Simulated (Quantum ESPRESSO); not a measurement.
# Bands by layer and vacuum level of monolayer T-CdI2, part 3 of 7

Wanted: the bands by layer, the work function or ionisation potential, and valence spectra of monolayer T-CdI2. Spin–orbit coupling is left out of the bands unless a step names it.

Quantum ESPRESSO 7.5; DFT, PBEsol, plane waves, ultrasoft GBRV pseudopotentials, scalar-relativistic.

So far, gap on the k-mesh (eV): step 3 (relaxing the atoms) 2.56.

### Step 4. Self-consistent run

The self-consistent run comes first.

The input, scf.in:

```
&control
  calculation = 'scf'
  prefix = 'pes'
  outdir = './tmp'
  pseudo_dir = './pp'
  tprnfor = .true.
/
&system
  ibrav = 0
  nat = 3
  ntyp = 2
  ecutwfc = 40.0
  ecutrho = 200.0
  occupations = 'smearing'
  nbnd = 21
  smearing = 'fd'
  degauss = 0.00147
/
&electrons
  conv_thr = 1.8e-08
  mixing_beta = 0.3
  electron_maxstep = 120
  mixing_mode = 'local-TF'
/
ATOMIC_SPECIES
I 126.9045 i_pbesol_v1.uspp.F.UPF
Cd 112.4140 cd_pbesol_v1.uspp.F.UPF
CELL_PARAMETERS angstrom
 4.346328210 0.000000000 0.000000000
 -2.173164100 3.764028890 0.000000000
 0.000000000 0.000000000 18.443891490
ATOMIC_POSITIONS crystal
I 0.333333330 0.666666670 0.588935570
Cd 0.000000000 0.000000000 0.500001820
I 0.666666670 0.333333330 0.411043260
K_POINTS automatic
6 6 1 0 0 0
```

The run is started by

```bash
$ OMP_NUM_THREADS=1 mpirun -n 4 pw.x -nk 4 -in scf.in > scf.out
```

The program printed:

```text
[banner, memory and clock lines left out]
Program PWSCF v.7.5 starts

          URL

     Message from routine setup:
     using ibrav=0 with symmetry is DISCOURAGED, use correct ibrav instead

     G-vector sticks info

     bravais-lattice index     =            0
     lattice parameter (alat)  =       8.2134  a.u.
     unit-cell volume          =    2036.2197 (a.u.)^3
     number of atoms/cell      =            3
     number of atomic types    =            2
     number of electrons       =        26.00
     number of Kohn-Sham states=           21
     kinetic-energy cutoff     =      40.0000  Ry
     charge density cutoff     =     200.0000  Ry
     scf convergence threshold =      1.8E-08
     mixing beta               =       0.3000
     number of iterations used =            8  local-TF  mixing
     Exchange-correlation= SLA  PW   PSX  PSC
                           (   1   4  10   8   0   0   0)

     celldm(1)=   8.213370  celldm(2)=   0.000000  celldm(3)=   0.000000
     celldm(4)=   0.000000  celldm(5)=   0.000000  celldm(6)=   0.000000

     crystal axes: (cart. coord. in units of alat)
               a(1) = (   1.000000   0.000000   0.000000 )
               a(2) = (  -0.500000   0.866025   0.000000 )
               a(3) = (   0.000000   0.000000   4.243557 )

     reciprocal axes: (cart. coord. in units 2 pi/alat)
               b(1) = (  1.000000  0.577351 -0.000000 )
               b(2) = (  0.000000  1.154701  0.000000 )
               b(3) = (  0.000000 -0.000000  0.235651 )

     PseudoPot. # 1 for I  read from file:
     ./pp/i_pbesol_v1.uspp.F.UPF
     Pseudo is Ultrasoft + core correction, Zval =  7.0
     Generated by new atomic code, or converted to UPF format
     Using radial grid of  893 points,  6 beta functions with:
                l(1) =   0
                l(2) =   0
                l(3) =   1
                l(4) =   1
                l(5) =   2
                l(6) =   2
     Q(r) pseudized with  8 coefficients,  rinner =    1.500   1.500   1.500
                                                       1.500   1.500

     PseudoPot. # 2 for Cd read from file:
     ./pp/cd_pbesol_v1.uspp.F.UPF
     Pseudo is Ultrasoft + core correction, Zval = 12.0
     Generated by new atomic code, or converted to UPF format
     Using radial grid of  889 points,  6 beta functions with:
                l(1) =   0
                l(2) =   0
                l(3) =   1
                l(4) =   1
                l(5) =   2
                l(6) =   2
     Q(r) pseudized with  6 coefficients,  rinner =    1.000   1.000   1.000
                                                       1.000   1.000

     atomic species   valence    mass     pseudopotential
     I                 7.00   126.90450     I ( 1.00)
     Cd               12.00   112.41400     Cd( 1.00)

      6 Sym. Ops. (no inversion) found

   Cartesian axes

     site n.     atom                  positions (alat units)
         1        I      tau(   1) = (  -0.0000000   0.5773500   2.4991817  )
         2        Cd     tau(   2) = (   0.0000000   0.0000000   2.1217862  )
         3        I      tau(   3) = (   0.5000000   0.2886750   1.7442855  )

     number of k points=     7  Fermi-Dirac smearing, width (Ry)=  0.0015
                       cart. coord. in units 2pi/alat
        k(    1) = (   0.0000000   0.0000000   0.0000000), wk =   0.0555556
        k(    2) = (   0.0000000   0.1924502   0.0000000), wk =   0.3333333
        k(    3) = (   0.0000000   0.3849004   0.0000000), wk =   0.3333333
        k(    4) = (   0.0000000  -0.5773505   0.0000000), wk =   0.1666667
        k(    5) = (   0.1666667   0.2886753   0.0000000), wk =   0.3333333
        k(    6) = (   0.1666667   0.4811254   0.0000000), wk =   0.6666667
        k(    7) = (   0.3333333   0.5773505   0.0000000), wk =   0.1111111

     Dense  grid:    97351 G-vectors     FFT dimensions: (  40,  40, 160)

     Smooth grid:    69729 G-vectors     FFT dimensions: (  36,  36, 144)

     Check: negative core charge=   -0.000002

     Initial potential from superposition of free atoms

     starting charge      25.4998, renormalised to      26.0000

     negative rho (up, down):  2.142E-02 0.000E+00
     Starting wfcs are   17 randomized atomic wfcs +    4 random wfcs

     per-process dynamical memory:    69.2 Mb

     Self-consistent Calculation

     iteration #  1     ecut=    40.00 Ry     beta= 0.30
     Davidson diagonalization with overlap
     ethr =  1.00E-02,  avg # of iterations =  9.0

     Threshold (ethr) on eigenvalues was too large:
     Diagonalizing with lowered threshold

     Davidson diagonalization with overlap
     ethr =  9.96E-05,  avg # of iterations =  6.3

     negative rho (up, down):  2.088E-02 0.000E+00

     total energy              =    -244.86486666 Ry
     estimated scf accuracy    <       0.02831237 Ry

     iteration #  2     ecut=    40.00 Ry     beta= 0.30
     Davidson diagonalization with overlap
     ethr =  1.09E-04,  avg # of iterations =  2.1

     negative rho (up, down):  2.013E-02 0.000E+00

     total energy              =    -244.85701336 Ry
     estimated scf accuracy    <       0.01791654 Ry

     iteration #  3     ecut=    40.00 Ry     beta= 0.30
     Davidson diagonalization with overlap
     ethr =  6.89E-05,  avg # of iterations =  2.0

     negative rho (up, down):  2.064E-02 0.000E+00

     total energy              =    -244.85995559 Ry
     estimated scf accuracy    <       0.00048892 Ry

     iteration #  4     ecut=    40.00 Ry     beta= 0.30
     Davidson diagonalization with overlap
     ethr =  1.88E-06,  avg # of iterations =  7.0

     negative rho (up, down):  2.126E-02 0.000E+00

     total energy              =    -244.85995464 Ry
     estimated scf accuracy    <       0.00017973 Ry

     iteration #  5     ecut=    40.00 Ry     beta= 0.30
     Davidson diagonalization with overlap
     ethr =  6.91E-07,  avg # of iterations =  2.0

     negative rho (up, down):  2.119E-02 0.000E+00

     total energy              =    -244.85997436 Ry
     estimated scf accuracy    <       0.00003289 Ry

     iteration #  6     ecut=    40.00 Ry     beta= 0.30
     Davidson diagonalization with overlap
     ethr =  1.27E-07,  avg # of iterations =  2.0

     negative rho (up, down):  2.091E-02 0.000E+00

     total energy              =    -244.85997670 Ry
     estimated scf accuracy    <       0.00002059 Ry

     iteration #  7     ecut=    40.00 Ry     beta= 0.30
     Davidson diagonalization with overlap
     ethr =  7.92E-08,  avg # of iterations =  2.0

     negative rho (up, down):  2.093E-02 0.000E+00

     total energy              =    -244.85998031 Ry
     estimated scf accuracy    <       0.00000889 Ry

     iteration #  8     ecut=    40.00 Ry     beta= 0.30
     Davidson diagonalization with overlap
     ethr =  3.42E-08,  avg # of iterations =  1.7

     negative rho (up, down):  2.130E-02 0.000E+00

     total energy              =    -244.85997701 Ry
     estimated scf accuracy    <       0.00000809 Ry

     iteration #  9     ecut=    40.00 Ry     beta= 0.30
     Davidson diagonalization with overlap
     ethr =  3.11E-08,  avg # of iterations =  2.0

     negative rho (up, down):  2.122E-02 0.000E+00

     total energy              =    -244.85997843 Ry
     estimated scf accuracy    <       0.00000120 Ry

     iteration # 10     ecut=    40.00 Ry     beta= 0.30
     Davidson diagonalization with overlap
     ethr =  4.63E-09,  avg # of iterations =  3.3

     negative rho (up, down):  2.122E-02 0.000E+00

     total energy              =    -244.85997868 Ry
     estimated scf accuracy    <       0.00000020 Ry

     iteration # 11     ecut=    40.00 Ry     beta= 0.30
     Davidson diagonalization with overlap
     ethr =  7.67E-10,  avg # of iterations =  3.9

     negative rho (up, down):  2.122E-02 0.000E+00

     End of self-consistent calculation

          k = 0.0000 0.0000 0.0000 (  8729 PWs)   bands (ev):

   -14.6819 -14.1136 -10.2060 -10.2060 -10.0692  -9.9979  -9.9979  -5.8768
    -3.3940  -3.1672  -3.1672  -2.8759  -2.8759  -0.0532   1.5011   2.9826
     3.2213   3.2572   3.2572   4.0580   5.1791

          k = 0.0000 0.1925 0.0000 (  8708 PWs)   bands (ev):

   -14.5659 -14.0977 -10.1880 -10.1407 -10.0467 -10.0039  -9.9936  -5.9188
    -4.0801  -3.5233  -3.4522  -3.2931  -2.8393   0.4450   2.1595   2.8904
     3.3638   3.5123   3.6887   4.5395   4.8521

          k = 0.0000 0.3849 0.0000 (  8684 PWs)   bands (ev):

   -14.3046 -14.0742 -10.1676 -10.0737  -9.9955  -9.9664  -9.9366  -6.2676
    -5.1365  -4.0805  -4.0243  -3.1471  -2.9092   0.0727   2.3723   3.5294
     4.0329   4.1657   4.3676   4.6764   5.1384

          k = 0.0000-0.5774 0.0000 (  8698 PWs)   bands (ev):

   -14.1196 -14.1034 -10.1653 -10.0842  -9.9797  -9.9433  -9.8359  -6.5704
    -5.5594  -4.2364  -4.1295  -3.1114  -2.9571  -0.2773   2.3133   3.6654
     3.8202   4.1952   5.4171   5.4184   5.6824

          k = 0.1667 0.2887 0.0000 (  8726 PWs)   bands (ev):

   -14.3766 -14.0768 -10.1599 -10.0606 -10.0214  -9.9852  -9.9753  -6.1124
    -4.6939  -4.4582  -3.5820  -3.2954  -3.0420   0.5226   2.9557   3.0701
     3.6057   4.0165   4.3018   4.6786   4.9122

          k = 0.1667 0.4811 0.0000 (  8703 PWs)   bands (ev):

   -14.1551 -14.0698 -10.1231 -10.0557  -9.9867  -9.9572  -9.8914  -6.4628
    -5.3165  -4.6661  -4.1651  -3.3155  -3.0377   0.2483   3.0905   3.5751
     4.0557   4.2625   4.8709   5.4600   5.6642

          k = 0.3333 0.5774 0.0000 (  8676 PWs)   bands (ev):

   -14.0734 -14.0721 -10.0341 -10.0341  -9.9717  -9.9564  -9.9563  -6.4986
    -5.0777  -5.0770  -4.6663  -3.2254  -3.2250   0.4622   3.6040   3.6045
     4.8006   4.8954   5.4477   5.4486   5.4493

     the Fermi energy is    -1.9042 ev

!    total energy              =    -244.85997873 Ry
     estimated scf accuracy    <       0.00000001 Ry
     smearing contrib. (-TS)   =       0.00000000 Ry
     internal energy E=F+TS    =    -244.85997873 Ry

     The total energy is F=E-TS. E is the sum of the following terms:
     one-electron contribution =    -511.00128327 Ry
     hartree contribution      =     265.67570150 Ry
     xc contribution           =    -134.78520947 Ry
     ewald contribution        =     135.25081250 Ry

     convergence has been achieved in  11 iterations

     negative rho (up, down):  2.122E-02 0.000E+00

     Forces acting on atoms (cartesian axes, Ry/au):

     atom    1 type  1   force =     0.00000000    0.00000000    0.00185844
     atom    2 type  2   force =     0.00000000   -0.00000000   -0.00004832
     atom    3 type  1   force =     0.00000000    0.00000000   -0.00181012

     Total force =     0.002595     Total SCF correction =     0.000071

     XML data file, charge density, pseudopotentials, collected wavefunctions

                                        0.00s GPU  (     113 calls)
```

Wall time 21 s (4 MPI ranks of Arm Neoverse V1, shared host); 83 s of CPU time.

This step gave:

| Quantity | Value |
| --- | --- |
| free energy | -3331.4897 eV |

### Step 5. Planar potential and vacuum level

pp.x writes the bare plus Hartree potential and average.x takes its planar mean, whose flat part in the vacuum is the vacuum level.

The input, pp.in:

```
&inputpp
  prefix = 'pes'
  outdir = './tmp'
  filplot = 'v.dat'
  plot_num = 11
/
```

The input, average.in:

```
1
v.dat
1.0
400
3
3.779
```

The run is started by

```bash
$ OMP_NUM_THREADS=1 pp.x -in pp.in > pp.out
$ OMP_NUM_THREADS=1 average.x < average.in > average.out
```

The program printed:

```text
[banner, memory and clock lines left out]
Program POST-PROC v.7.5 starts

          URL

     ./tmp/pes.save/

     IMPORTANT: XC functional enforced from input :
     Exchange-correlation= PBESOL
                           (   1   4  10   8   0   0   0)
     Any further DFT definition will be discarded
     Please, verify this is what you really want

     G-vector sticks info

     Check: negative core charge=   -0.000002

     negative rho (up, down):  2.122E-02 0.000E+00

     Calling punch_plot, plot_num =  11
     Writing data to file  v.dat
     Message from routine chdens:
     namelist plot not found or invalid, exiting
```

Run time: 2.4 s. Hardware: 1 MPI rank.

Numbers from this step:

| Quantity | Value |
| --- | --- |
| ionisation potential, upper face | 6.492 eV |
| upper vacuum level less the lowest empty level (Kohn–Sham affinity) | 3.930 eV |
| ionisation potential, lower face | 6.492 eV |

From the valence-band maximum. The planar mean, electrostatic potential by z:

```
z (Å)  planar mean, electrostatic potential (eV)
    0                                       6.49
    1                                       6.49
    2                                       6.49
    3                                       6.49
    4                                       6.49
    5                                       6.47
    6                                       6.03
    7                                      -2.18
    8                                      -6.21
    9                                      -3.03
   10                                      -1.64
   11                                      -8.68
   12                                       4.79
   13                                       6.40
   14                                       6.49
   15                                       6.49
   16                                       6.49
   17                                       6.49
   18                                       6.49
```

(Continued in part 4 of 7.)

[Logs are printed without paths, hosts, clocks, repeated set-up lines and the standing remarks that a program may print on its own settings, such as how far it seeks lower states.]

[Hosts, paths, dates, database ids (printed as entryN), source tags and the programs' standing remarks are cut or masked in the printed files.]

[Maps of the electrostatic potential energy from the unnamed code leave out the sawtooth potential of an applied field or a dipole correction, so their vacuum need not be flat; work functions include it.]
